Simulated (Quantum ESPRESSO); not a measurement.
### KCl (Sylvite): from the cell to the phonon bands

The structure is cubic, space group Fm-3m (No. 225). The conventional cell has a = 6.380 Å, b = 6.380 Å, c = 6.380 Å, α = 90.00°, β = 90.00°, γ = 90.00°. Nearest to K lie 6 Cl at 3.19 Å. Nearest to Cl lie 6 K at 3.19 Å. Farther neighbours and most contacts between anions are not listed.

* method: DFT PBE, scalar-relativistic, plane waves, PseudoDojo norm-conserving pseudopotentials
* program: Quantum ESPRESSO 7.5
* settings of one run: cutoff 81 Ry, 8×8×8 k-mesh, fixed occupations, response threshold 1.00e-18, field response on, 4×4×4 q-mesh
* notes: These are harmonic frequencies at zero temperature: anharmonic shifts and linewidths and thermal expansion are left out.
* space group after relaxation: Fm-3m
* volume per atom: 32.5 Å³
* gap on the k-mesh: 5.05 eV
* highest optical zone-centre mode (no LO-TO term): 125.5 cm⁻¹
* highest mode moved by the LO-TO term: 196.4 cm⁻¹
* mean high-frequency dielectric constant: 2.28
* largest Born charge in size (third of the trace): 1.13 e
* mean static dielectric constant: 5.59
* q mesh: 4×4×4
* lowest mode on the q mesh (acoustic ones at the zone centre apart): 43.0 cm⁻¹
* zero-point energy per atom: 19.9 meV
* heat capacity at 300 K: 24.4 J/(mol atoms K)
* vibrational entropy at 300 K: 43.1 J/(mol atoms K)
* imaginary modes on the q mesh: none

KCl (Sylvite) is dynamically stable on the 4×4×4 mesh; its spectrum reaches 196 cm⁻¹. At the PBE level the optical modes of KCl (Sylvite) at the zone centre (no LO-TO term) lie at 126 cm⁻¹.

Wall times in the study that this comes from, which may hold more runs than are used here (PBE, KCl, 2 atoms), on shared hosts:

| program | run | k-mesh | cutoff | q-mesh | hardware | runs | wall time |
| --- | --- | --- | --- | --- | --- | --- | --- |
| Quantum ESPRESSO's pw.x | SCF | 6×6×6 | 81 Ry | – | 4 MPI ranks of Intel Xeon Platinum 8581C at 2.10GHz (Emerald Rapids) | 1 | 4.5 s |
| Quantum ESPRESSO's pw.x | cell relaxation | 6×6×6 | 97 Ry | – | 4 MPI ranks of Intel Xeon Platinum 8581C at 2.10GHz (Emerald Rapids) | 1 | 35 s |
| Quantum ESPRESSO's pw.x | SCF | 8×8×8 | 81 Ry | – | 4 MPI ranks of Intel Xeon Platinum 8581C at 2.10GHz (Emerald Rapids) | 4 | 8.3 to 14 s each |
| Quantum ESPRESSO's ph.x | phonons by linear response | 8×8×8 | 81 Ry | 4×4×4 | 4 MPI ranks of Intel Xeon Platinum 8581C at 2.10GHz (Emerald Rapids) | 1 | 44 min |
| Quantum ESPRESSO's q2r.x | real-space force constants | 8×8×8 | 81 Ry | 4×4×4 | 1 thread of Intel Xeon Platinum 8581C at 2.10GHz (Emerald Rapids) | 1 | 0.71 s |
| Quantum ESPRESSO's matdyn.x | phonon dispersion | 8×8×8 | 81 Ry | 4×4×4 | 1 thread of Intel Xeon Platinum 8581C at 2.10GHz (Emerald Rapids) | 2 | 0.63 to 0.66 s each |
| Quantum ESPRESSO's matdyn.x | phonon density of states | 8×8×8 | 81 Ry | 4×4×4 | 1 thread of Intel Xeon Platinum 8581C at 2.10GHz (Emerald Rapids) | 1 | 3.5 s |
| Quantum ESPRESSO's dynmat.x | zone-centre modes, IR and Raman | 8×8×8 | 81 Ry | – | 1 thread of Intel Xeon Platinum 8581C at 2.10GHz (Emerald Rapids) | 3 | 0.58 to 0.61 s each |
| Quantum ESPRESSO's dynmat.x | zone-centre modes, IR and Raman (altered settings) | 8×8×8 | 81 Ry | – | 1 thread of Intel Xeon Platinum 8581C at 2.10GHz (Emerald Rapids) | 1 | 0.58 s |
| Quantum ESPRESSO's ph.x | phonons by linear response | 8×8×8 | 81 Ry | – | 4 MPI ranks of Intel Xeon Platinum 8581C at 2.10GHz (Emerald Rapids) | 2 | 2 min each |

Each time is that of one step. Some steps read the files of earlier runs, which need not all be listed here.

[Hosts, paths, dates, database ids (printed as entryN), source tags and the programs' standing remarks are cut or masked in the printed files.]
